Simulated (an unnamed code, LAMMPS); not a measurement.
# Settings and their price: liquid dimethylformamide at 298 K (120 atoms)

Density of this cell: 0.945 g/cm³. The cell holds 120 atoms: 30 C, 10 N, 10 O and 70 H. Cell: a = 10.872 Å, b = 10.872 Å, c = 10.872 Å, α = 90.0°, β = 90.0°, γ = 90.0°. 10 dimethylformamide placed at random, at 0.945 g/cm³; overlaps pushed apart, then 10 ps at 398 K with MMFF94 bonds, angles, torsions, charges and radii (Halgren, J. Comput. Chem. 17, 490 (1996)) in harmonic and 12-6 forms. Snapshot after 20 ps at 298 K and fixed volume. The starting density is a measured one.

Geometry: as built.

Reference run: Kohn-Sham DFT, PBE+D3(BJ), PAW (set soft_2), plane waves (unnamed code), cutoff 420 eV, Γ point, fixed occupations.

- r.m.s. force component: 0.873 eV/Å
- pressure: 0.7798 GPa
- gap (highest filled to lowest empty level): 4.127 eV
- SCF cycles: 11
- time: 17 s on 4 threads of Arm Neoverse V1, shared host

Q: Estimate how much each variant changes the results, and its time and memory.
- spin polarised
- cutoff 300 eV
- support functions medium
- functional RPBE+D3(BJ)
- charge +1 (smearing 0.025 eV, spin polarised)
- functional BLYP+D3(BJ)
- scf.lower_state_search = "light"

Each row is set against the plane-wave reference (Kohn-Sham DFT, PBE+D3(BJ), PAW (set soft_2), plane waves; r.m.s. force component 0.873 eV/Å). Energies are set beside the reference only for runs with its functional, potentials and electron count. The program adds a Pulay correction for the finite basis to its stress, so pressure follows the cutoff otherwise than in a code without one. Times are for 4 threads of Arm Neoverse V1, shared host. The reference's time includes grids, which some other runs skip.

```
                                          run  Δ force, r.m.s. (meV/Å)  share of r.m.s. force (%)  Δ energy (meV/atom)  Δ pressure (GPa)  Δ gap (eV)  cycles     time  host memory (GiB)
                                    reference                        -                          -                    -                 -           -      11     17 s                1.3
                             spin polarised §                    0.015                     0.0017                    0                 0      1.0e-4      13     19 s                1.5
                                cutoff 300 eV                     73.6                       8.44                  113             0.777     -0.0077      10     10 s               0.92
                     support functions medium                     5.63                      0.645                -3.73           -0.0374      5.0e-4      14  1.9 min                2.3
                       functional RPBE+D3(BJ)                     72.3                       8.28                    -             0.340      0.0377      11     16 s                1.3
charge +1 (smearing 0.025 eV, spin polarised)                     69.2                       7.93                    -                 -           -      41     66 s                2.1
                       functional BLYP+D3(BJ)                      122                       13.9                    -            0.0052        0.04      11     16 s                1.3
             scf.lower_state_search = "light"                        0                          0                    0                 0           0      11     15 s                1.4
```

§ No starting moments were typed, so this run doesn't test for magnetism.

Scf.lower_state_search = "light" had no effect here: forces stay within 0.002 meV/Å and the energy within 0.002 meV/atom. Among the changes of functional, dispersion, potentials or spin set against this reference that can be judged, functional BLYP+D3(BJ) moves the forces most, by 122 meV/Å r.m.s. (14 %). Left aside, for changing more than the model or being in doubt: spin polarised (0.015 meV/Å). Among numerical settings that move the forces the force difference runs from 5.6 meV/Å (support functions medium) to 74 meV/Å (cutoff 300 eV). At 120 atoms the run with support functions medium takes roughly 6.8 times the time of plane waves (whose run also made extra analyses, so the like-for-like ratio is larger), in 14 SCF cycles against 11. In energy the support functions at preset levels lie below plane waves at 420 eV. Their grid holds more waves than that cutoff, so part of the difference is likely the reference's own basis error. 

[Logs are printed without paths, hosts, clocks, repeated set-up lines and the standing remarks that a program may print on its own settings, such as how far it seeks lower states.]

[Hosts, paths, dates, database ids (printed as entryN), source tags and the programs' standing remarks are cut or masked in the printed files.]

[The MMFF94 radii named for the starting cell were scaled by 0.96; in molecules described by MMFF94, hydrogen bound to N, O or S took a small fixed 12-6 site in their place.]
